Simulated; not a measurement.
# The hydrogen interstitial H_i (bond centre, by F) in KF (Fm-3m) at charge +1

How does the lattice of KF (Fm-3m) respond to H_i (bond centre, by F) at charge +1, and which states lie at the filling edge? The model is a cell of 54 host atoms with 1 H put in.

Calculated with an electronic-structure code; plane-wave PAW DFT, PBEsol and HSE06; relaxation and single points of a defect supercell at fixed charge in a uniform background.

### Step 1. Starting point

The cell holds 55 atoms: 27 K, 27 F and 1 H. Cell: a = 11.262 Å, b = 11.262 Å, c = 11.262 Å, α = 60.0°, β = 60.0°, γ = 60.0°. It derives from KF (space group Fm-3m). Nearest the centre at fractional (0.417, 0.583, 0.583): H55 at 0.00 Å, F28 at 1.33 Å, K35 at 1.33 Å, K29 at 2.97 Å, K33 at 2.97 Å, K47 at 2.97 Å, K51 at 2.97 Å, F16 at 2.97 Å. The cell carries charge +1.

Coordinates:

```xyz
55
Lattice="0.0000 7.9632 7.9632 7.9632 0.0000 7.9632 7.9632 7.9632 0.0000" Properties=species:S:1:pos:R:3 pbc="T T T"
K     0.0000    0.0000    0.0000
F     2.6544    2.6544    2.6544
K     2.6544    2.6544    0.0000
F     5.3088    5.3088    2.6544
K     5.3088    5.3088    0.0000
F     7.9632    7.9632    2.6544
K     2.6544    0.0000    2.6544
F     5.3088    2.6544    5.3088
K     5.3088    2.6544    2.6544
F     7.9632    5.3088    5.3088
K     7.9632    5.3088    2.6544
F    10.6177    7.9632    5.3088
K     5.3088    0.0000    5.3088
F     7.9632    2.6544    7.9632
K     7.9632    2.6544    5.3088
F    10.6177    5.3088    7.9632
K    10.6177    5.3088    5.3088
F    13.2721    7.9632    7.9632
K     0.0000    2.6544    2.6544
F     2.6544    5.3088    5.3088
K     2.6544    5.3088    2.6544
F     5.3088    7.9632    5.3088
K     5.3088    7.9632    2.6544
F     7.9632   10.6177    5.3088
K     2.6544    2.6544    5.3088
F     5.3088    5.3088    7.9632
K     5.3088    5.3088    5.3088
F     7.9632    7.9632    7.9632
K     7.9632    7.9632    5.3088
F    10.6177   10.6177    7.9632
K     5.3088    2.6544    7.9632
F     7.9632    5.3088   10.6177
K     7.9632    5.3088    7.9632
F    10.6177    7.9632   10.6177
K    10.6177    7.9632    7.9632
F    13.2721   10.6177   10.6177
K     0.0000    5.3088    5.3088
F     2.6544    7.9632    7.9632
K     2.6544    7.9632    5.3088
F     5.3088   10.6177    7.9632
K     5.3088   10.6177    5.3088
F     7.9632   13.2721    7.9632
K     2.6544    5.3088    7.9632
F     5.3088    7.9632   10.6177
K     5.3088    7.9632    7.9632
F     7.9632   10.6177   10.6177
K     7.9632   10.6177    7.9632
F    10.6177   13.2721   10.6177
K     5.3088    5.3088   10.6177
F     7.9632    7.9632   13.2721
K     7.9632    7.9632   10.6177
F    10.6177   10.6177   13.2721
K    10.6177   10.6177   10.6177
F    13.2721   13.2721   13.2721
H     9.2904    7.9632    7.9632
```

Screening for the image-charge correction: ε∞ = 2.02, ε0 = 6.21, from a response run on this crystal (DFPT, PBEsol) at that run's own cell.

The cell's shortest repeat is 11.3 Å.

### Step 2. Geometry, PBEsol

Each atom starts 0.05 Å or so off its site in a random direction: a symmetric start keeps its symmetry, and would miss off-centre moves and Jahn–Teller distortions. Forces are taken at one point at (¼, ¼, ¼). The cell holds 1 electron fewer than the neutral one, with a uniform background that keeps it neutral on the whole.

Contents of qp1.relax/input.yaml:

```yaml
crystal:
  lattice:
    - [0.0, 2.6544134, 2.6544134]
    - [2.6544134, 0.0, 2.6544134]
    - [2.6544134, 2.6544134, 0.0]
  atoms:
    - { symbol: K, position: [0.0, 0.0, 0.0] }
    - { symbol: F, position: [0.5, 0.5, 0.5] }
  supercell: [3, 3, 3]
  defects:
    - { interstitial: { symbol: H, position: [0.416667, 0.583333, 0.583333] } }
total_charge: 1
basis:
  ecutwfc: 420
  xc_grid: 2
hamiltonian:
  xc: pbesol
  pseudopotentials: { kind: paw, paw: { folder: soft_1 }, xc_functional: pbe }
kpoints:
  mp_grid: { grid: [1, 1, 1], shift: [0.25, 0.25, 0.25] }
scf:
  occupations: { method: fixed }
  max_iter: 100
output:
  forces: true
  charged_corrections:
    epsilon: 2.02
    static_epsilon: 6.21
    defect_position: [0.416667, 0.583333, 0.583333]
relax:
  f_tol: 0.02
  max_steps: 60
  random_displacement: { amplitude: 0.05, seed: 2666 }
checkpoint:
  write: "../qp1.relax.run"
  compress: false
  write_wavefunctions: true
  write_every: 100000
```

Started as:

```sh
$ dft run input.yaml --threads 4 --pin off --max-ram 14131MiB --backend cpu --events-out ev --progress --plain --runs-dir out
```

Numbers of over 12 decimals in the logs are rounded to 6 here.

What it wrote:

```text
[... repeated set-up lines and file paths are left out, and long positions are rounded to six places ...]
Engine: dft, aarch64-unknown-linux-gnu
Pseudopotentials: kind: paw
Pseudopotential: K, paw, valence charge 9, recommended cutoff 420 eV (normal), soft_1/K.paw
Pseudopotential: F, paw, valence charge 7, recommended cutoff 420 eV (normal), soft_1/F.paw
Pseudopotential: H, paw, valence charge 1, recommended cutoff 420 eV (normal), soft_1/H.paw
Functional definition: PBEsol
  exchange = pbesol_x
  correlation = pbesol_c
Crystal: 55 atoms, lattice volume = 1009.949 Å³
Basis set: ecut = 420 eV, 19795 PW (Γ), exchange–correlation on 160×160×160 points (8 copies of the dense FFT grid, shifted against one another)
Bands: 271, of which v1, the nominal top of the filled ones, is band 216 counted from 1 (215 counted from 0)
Symmetry: 1 space group operations
k-points: 1
Non-local potential: K, projectors of the file, l = 0: 3, l = 1: 2, l = 2: 2
Non-local potential: F, projectors of the file, l = 0: 2, l = 1: 2, l = 2: 1
Non-local potential: H, projectors of the file, l = 0: 2, l = 1: 1
PAW form: soft (Blöchl's): semilocal exchange-correlation on the pseudo side does not see the compensation charge
PAW frozen core: K, regenerated for the run's functional, and the local potential with it (the file was generated under x = pbe(κ = 0.804, μ = 0.219515), c = pbe(β = 0.066725))
PAW frozen core: F, regenerated for the run's functional, and the local potential with it (the file was generated under x = pbe(κ = 0.804, μ = 0.219515), c = pbe(β = 0.066725))
PAW one-centre angular grid: K, 110 points (default); XC on 64 Gauss nodes
PAW one-centre angular grid: F, 110 points (default); XC on 64 Gauss nodes
PAW one-centre angular grid: H, 110 points (default); XC on 64 Gauss nodes
Initial density: superposition of atomic densities (chi_scale 0.1, normalization cell, long waves kept (reshape's long-wave potential 0.05 eV rms))
Initial wavefunctions: pseudopotential atomic-orbital guess
Functional: x = pbesol(κ = 0.804, μ = 0.123457), c = pbesol(β = 0.046)
SCF iter   1: F=—  HF=-62720.244884 eV  |F-HF|=—  |Δ(HF+E_count)|=         —  Δρ=2.06e-1  dr2=3.74e2  ethr=3.10e-3  ⟨swp⟩=6.0  Hψ=1156  notcnv=0  defer=53
preconditioner: auto → Resta (q_TF=auto, 2.368 Å⁻¹)  ε∞=3.2  [insulator: Δε(μ)=2.474 eV  Ē_g=15.315 eV  n_scr=258 (ndim 8)  ℏωp=22.7 eV  f_vac=0.000  ε∞_Penn≈3.2]
SCF iter   2: F=—  HF=-62646.295941 eV  |F-HF|=—  |Δ(HF+E_count)|=    7.39e1  Δρ=1.03e-1  dr2=5.92e1  ethr=3.10e-3  ⟨swp⟩=5.0  Hψ=793  notcnv=0  defer=53
SCF iter   3: F=—  HF=-62632.075364 eV  |F-HF|=—  |Δ(HF+E_count)|=    1.42e1  Δρ=2.44e-2  dr2=6.12e0  ethr=3.10e-3  ⟨swp⟩=3.0  Hψ=483  notcnv=0  defer=52
SCF iter   4: F=—  HF=-62631.256889 eV  |F-HF|=—  |Δ(HF+E_count)|=   8.18e-1  Δρ=8.29e-3  dr2=6.83e-1  ethr=1.42e-3  ⟨swp⟩=3.0  Hψ=512  notcnv=0  defer=53
SCF iter   5: F=—  HF=-62631.291338 eV  |F-HF|=—  |Δ(HF+E_count)|=   3.44e-2  Δρ=2.22e-3  dr2=4.24e-2  ethr=1.58e-4  ⟨swp⟩=3.0  Hψ=373  notcnv=0  defer=53
SCF iter   6: F=—  HF=-62631.301763 eV  |F-HF|=—  |Δ(HF+E_count)|=   1.04e-2  Δρ=1.30e-3  dr2=1.24e-2  ethr=9.82e-6  ⟨swp⟩=3.0  Hψ=414  notcnv=0  defer=53
SCF iter   7: F=—  HF=-62631.300663 eV  |F-HF|=—  |Δ(HF+E_count)|=   1.10e-3  Δρ=4.16e-4  dr2=1.96e-3  ethr=2.86e-6  ⟨swp⟩=3.0  Hψ=561  notcnv=0  defer=53
SCF iter   8: F=—  HF=-62631.302694 eV  |F-HF|=—  |Δ(HF+E_count)|=   2.03e-3  Δρ=7.08e-5  dr2=7.55e-5  ethr=4.54e-7  ⟨swp⟩=2.0  Hψ=412  notcnv=0  defer=53
SCF iter   9: F=-62631.302724 eV  HF=-62631.302726 eV  |F-HF|=2.10e-6  |Δ(HF+E_count)|=   3.22e-5  Δρ=2.60e-5  dr2=6.51e-6  ethr=2.31e-9  ⟨swp⟩=4.0  Hψ=867  notcnv=0
SCF 1 converged in 9 iterations: F = -62631.302724 eV  dr2 = 6.51e-6
  greatest PAW one-centre occupation: 0.987 electrons in one spin orbital (limit 2), on the K atom at site 32 (counted from 0), in its partial waves of l = 0
relax step   1: F+E_penalty+E_count = -62631.30272380 eV  Δ(F+E_penalty+E_count) = +0.000e0 eV  max|allowed force component| = 9.350e0 eV/Å  Δτ_max = 0.0000 Å  (9 SCF iters, dr2 threshold 1.00e-5 eV, accepted)
[... the SCF cycles and remarks between the steps are left out from here to the last step ...]
relax step   2: F+E_penalty+E_count = -62633.36656840 eV  Δ(F+E_penalty+E_count) = -2.064e0 eV  max|allowed force component| = 7.090e0 eV/Å  Δτ_max = 0.1944 Å  (6 SCF iters, dr2 threshold 1.00e-4 eV, accepted)
relax step   3: F+E_penalty+E_count = -62634.30899875 eV  Δ(F+E_penalty+E_count) = -9.424e-1 eV  max|allowed force component| = 3.988e0 eV/Å  Δτ_max = 0.1473 Å  (6 SCF iters, dr2 threshold 1.00e-4 eV, accepted)
relax step   4: F+E_penalty+E_count = -62634.61124161 eV  Δ(F+E_penalty+E_count) = -3.022e-1 eV  max|allowed force component| = 4.820e0 eV/Å  Δτ_max = 0.1850 Å  (6 SCF iters, dr2 threshold 1.00e-4 eV, accepted)
relax step   5: F+E_penalty+E_count = -62634.82766859 eV  Δ(F+E_penalty+E_count) = -2.164e-1 eV  max|allowed force component| = 6.917e-1 eV/Å  Δτ_max = 0.1947 Å  (5 SCF iters, dr2 threshold 1.00e-4 eV, accepted)
relax step   6: F+E_penalty+E_count = -62634.84772373 eV  Δ(F+E_penalty+E_count) = -2.006e-2 eV  max|allowed force component| = 1.768e-1 eV/Å  Δτ_max = 0.1064 Å  (5 SCF iters, dr2 threshold 2.99e-5 eV, accepted)
relax step   7: F+E_penalty+E_count = -62634.88522673 eV  Δ(F+E_penalty+E_count) = -3.750e-2 eV  max|allowed force component| = 5.080e-1 eV/Å  Δτ_max = 0.2000 Å  (7 SCF iters, dr2 threshold 1.95e-6 eV, accepted)
relax step   8: F+E_penalty+E_count = -62634.93093133 eV  Δ(F+E_penalty+E_count) = -4.570e-2 eV  max|allowed force component| = 1.324e0 eV/Å  Δτ_max = 0.1956 Å  (6 SCF iters, dr2 threshold 1.69e-5 eV, accepted)
relax step   9: F+E_penalty+E_count = -62635.07470194 eV  Δ(F+E_penalty+E_count) = -1.438e-1 eV  max|allowed force component| = 1.242e0 eV/Å  Δτ_max = 0.1947 Å  (6 SCF iters, dr2 threshold 1.00e-4 eV, accepted)
relax step  10: F+E_penalty+E_count = -62635.37215991 eV  Δ(F+E_penalty+E_count) = -2.975e-1 eV  max|allowed force component| = 7.997e-1 eV/Å  Δτ_max = 0.1980 Å  (6 SCF iters, dr2 threshold 1.00e-4 eV, accepted)
relax step  11: F+E_penalty+E_count = -62635.71773707 eV  Δ(F+E_penalty+E_count) = -3.456e-1 eV  max|allowed force component| = 9.555e-1 eV/Å  Δτ_max = 0.1948 Å  (6 SCF iters, dr2 threshold 1.00e-4 eV, accepted)
relax step  12: F+E_penalty+E_count = -62635.90167618 eV  Δ(F+E_penalty+E_count) = -1.839e-1 eV  max|allowed force component| = 6.576e-1 eV/Å  Δτ_max = 0.2000 Å  (7 SCF iters, dr2 threshold 1.00e-4 eV, accepted)
relax step  13: F+E_penalty+E_count = -62635.90590466 eV  Δ(F+E_penalty+E_count) = -4.228e-3 eV  max|allowed force component| = 3.225e-1 eV/Å  Δτ_max = 0.0844 Å  (6 SCF iters, dr2 threshold 1.00e-4 eV, accepted)
relax step  14: F+E_penalty+E_count = -62635.93464935 eV  Δ(F+E_penalty+E_count) = -2.874e-2 eV  max|allowed force component| = 1.515e-2 eV/Å  Δτ_max = 0.0582 Å  (6 SCF iters, dr2 threshold 2.50e-5 eV, accepted)
iter 1 solved again at ethr=2.10e-9 eV; its pass at ethr=3.10e-3 eV (dr2=9.08e-6 eV) is discarded
SCF iter   1: F=—  HF=-62635.934630 eV  |F-HF|=—  |Δ(HF+E_count)|=         —  Δρ=3.86e-5  dr2=9.08e-6  ethr=2.10e-9  ⟨swp⟩=1.0  Hψ=654  notcnv=0  defer=51
SCF iter   2: F=—  HF=-62635.934654 eV  |F-HF|=—  |Δ(HF+E_count)|=   2.37e-5  Δρ=1.01e-5  dr2=9.74e-7  ethr=2.10e-9  ⟨swp⟩=3.0  Hψ=413  notcnv=0  defer=51
SCF iter   3: F=—  HF=-62635.934654 eV  |F-HF|=—  |Δ(HF+E_count)|=   1.77e-7  Δρ=4.33e-6  dr2=3.37e-7  ethr=2.25e-10  ⟨swp⟩=2.0  Hψ=403  notcnv=0  defer=51
SCF iter   4: F=-62635.934654 eV  HF=-62635.934654 eV  |F-HF|=3.22e-8  |Δ(HF+E_count)|=   3.90e-7  Δρ=3.13e-6  dr2=6.24e-8  ethr=2.31e-11  ⟨swp⟩=3.0  Hψ=975  notcnv=0
SCF 15 converged in 4 iterations: F = -62635.934654 eV  dr2 = 6.24e-8
relax step  15: F+E_penalty+E_count = -62635.93465435 eV  Δ(F+E_penalty+E_count) = -4.999e-6 eV  max|allowed force component| = 1.584e-2 eV/Å  Δτ_max = 0.0000 Å  (4 SCF iters, accepted)
NSCF: frozen V_eff on 1 k-points
the band table was solved once a step of the walk had ended and its energy, with any forces and stress, was formed, with the checks that follow a solve (1172 applications of the Hamiltonian). They found nothing against the state; [...]
SCF converged after 4 iterations
Free energy (F): -62635.934654 eV
Harris-Foulkes:  -62635.934654 eV  (|F-HF|=3.22e-8)
Internal energy: -62635.934654 eV  (E = F + TS)
E sigma→0 (E₀):  -62635.934654 eV
Fermi energy:    1.572475 eV
--- Per-component energies (eV) ---
  E_band       = -3335.594015
  E_kinetic    = 12242.999198
  E_local      = -30050.753829  (includes V_loc(G=0)·N_el)
  E_nonlocal   = 2724.220156
  E_hartree    = 10813.143365
  E_xc         = -5693.276061
  E_vxc        = -7120.445065  (∫ρ·V_xc dr)
  E_paw        = -25916.119417  (= ΣΔE_a)
  E_vpaw       = -2757.937316  (= ΣTr[D̂ρ^β])
  E_aug_tail   = 0.017949  (compensation charges beyond the density's cutoff)
  E_ewald      = -26760.224872
  E_core_change = 4.058855  (= ΣΔE_core)
  E_smearing   = -0.000000  (= −TS)
  E_closure    = 0.000000  (closes the sum)
  E_deformation_potential = 13.085268  (in the stress; not in F)
  Σ components = -62635.934654   (vs F -62635.934654, Δ=0.00e0)
--- Forces (eV/Å), atoms counted from 1 ---
  atom   1  K      0.00235010     0.00075868    -0.00148471
  atom   2  F     -0.00054028     0.00151841     0.00057861
  [... 9 atoms left out ...]
  atom  12  F     -0.01584245    -0.00084137     0.01505332
  [... 15 atoms left out ...]
  atom  28  F      0.01421332    -0.00135651    -0.01540367
  atom  29  K      0.00264567     0.00016220     0.00227027
  atom  30  F      0.00145730     0.00161373     0.00142444
  [... 2 atoms left out ...]
  atom  33  K      0.00101442    -0.00184027     0.00040928
  atom  34  F     -0.00024086     0.00005333    -0.00114793
  atom  35  K     -0.00156694    -0.00080949     0.00042456
  [... 11 atoms left out ...]
  atom  47  K      0.00004520     0.00247617    -0.00068642
  [... 3 atoms left out ...]
  atom  51  K     -0.00031912    -0.00009078     0.00023338
  [... 3 atoms left out ...]
  atom  55  H      0.00733981     0.00214263    -0.00446398
  max |Σ_I F_I| component: 7.38e-5 eV/Å
--- Charged-cell corrections in eV (Makov–Payne, q = +1.000 e, ε = 6.210) ---
  F (periodic)     = -62635.934654  (uncorrected; the corrections below are reported, never added to it)
  E_corr1          = +0.333762  (monopole, q²α_M/2εL)
  F Makov-Payne    = -62635.600893  (F + E_corr1; no measured alignment; for a localised charge, not one spread in a band: unchecked)
  no potential alignment in this run, which stands beside a crystal: run the host's input off dft write-host-input, and read the two finished runs by dft place-levels (neither reads a slab, a wire or a sheet, whose cell leaves a vacuum)
--- Band table (eV) ---
  k-point 0: bands = ["-24.4784", "-24.4607", "-24.4483", "-24.4427", [... 263 left out ...] "12.0973", "12.1190", "12.1931", "12.3052"]
--- Relaxed structure (15 steps of the walk, 15 accepted, 0 SCFs on fresh bases) ---
  F+E_penalty+E_count = -62635.93465435 eV   max|allowed force component| = 1.584e-2 eV/Å
  atoms:
    - { symbol: K, position: [-0.004855, 0.002685, 0.003858] }
    - { symbol: F, position: [0.168726, 0.175441, 0.157883] }
    [... 9 atoms left out ...]
    - { symbol: F, position: [0.233675, 0.502609, 0.765375] }
    [... 15 atoms left out ...]
    - { symbol: F, position: [0.438492, 0.502597, 0.560587] }
    - { symbol: K, position: [0.334818, 0.292940, 0.664280] }
    - { symbol: F, position: [0.498955, 0.510946, 0.828380] }
    [... 2 atoms left out ...]
    - { symbol: K, position: [0.326371, 0.671813, 0.334391] }
    - { symbol: F, position: [0.510141, 0.843021, 0.488922] }
    - { symbol: K, position: [0.334802, 0.712186, 0.664332] }
    [... 11 atoms left out ...]
    - { symbol: K, position: [0.664674, 0.333562, 0.672661] }
    [... 3 atoms left out ...]
    - { symbol: K, position: [0.671631, 0.674590, 0.327429] }
    [... 3 atoms left out ...]
    - { symbol: H, position: [0.336145, 0.502600, 0.662858] }
```

Elapsed: 2.3 min, on 4 threads of Arm Neoverse V2, shared host; peak memory 1.8 GiB; 9 min of CPU time.

The steps of the relaxation:

```csv
step,energy less that of the first step (eV),largest force component (eV/Å)
1,0.0000,9.3504
2,-2.0638,7.0904
3,-3.0063,3.9884
4,-3.3085,4.8204
5,-3.5249,0.6917
6,-3.5450,0.1768
7,-3.5825,0.5080
8,-3.6282,1.3241
9,-3.7720,1.2421
10,-4.0694,0.7997
11,-4.4150,0.9555
12,-4.5990,0.6576
13,-4.6032,0.3225
14,-4.6319,0.0151
15,-4.6319,0.0158
```

The atoms that moved most (Å, from the sites as typed, ahead of the random displacement, the mean shift of all atoms taken out):

```csv
atom,dx,dy,dz,length
H55,-0.012,0.000,-1.293,1.293
F12,-0.523,0.000,0.545,0.755
F28,0.501,0.000,-0.478,0.692
K35,0.342,0.001,0.365,0.500
K29,-0.343,0.000,-0.319,0.468
F34,-0.013,0.000,0.149,0.150
F22,-0.126,0.000,0.037,0.132
F18,0.126,0.000,0.009,0.126
```

The largest force component ends at 0.0158 eV/Å, within the tolerance of 0.02 eV/Å. The energy fell by 4.63 eV, counted from the randomly displaced start.

Neighbours of H55 at the end:

```csv
atom,distance (Å)
F28,1.152
F12,1.154
K29,2.361
K35,2.361
K33,3.237
K47,3.237
K17,3.250
K25,3.251
F10,3.254
F24,3.255
F16,3.256
F30,3.257
```

Among the atoms that came to bonding distance: F12–H55 1.15 Å (from 2.97).

(Continued in part 2 of 2.)

[Logs are printed without paths, hosts, clocks, repeated set-up lines and the standing remarks that a program may print on its own settings, such as how far it seeks lower states.]

[Hosts, paths, dates, database ids (printed as entryN), source tags and the programs' standing remarks are cut or masked in the printed files.]

[A defect's name tells the site on which it was built; relaxed atoms can leave that site.]

[For some hosts the program warned that the k-mesh of the response run may be too coarse for force constants and the static dielectric constant; such warnings are not shown here.]
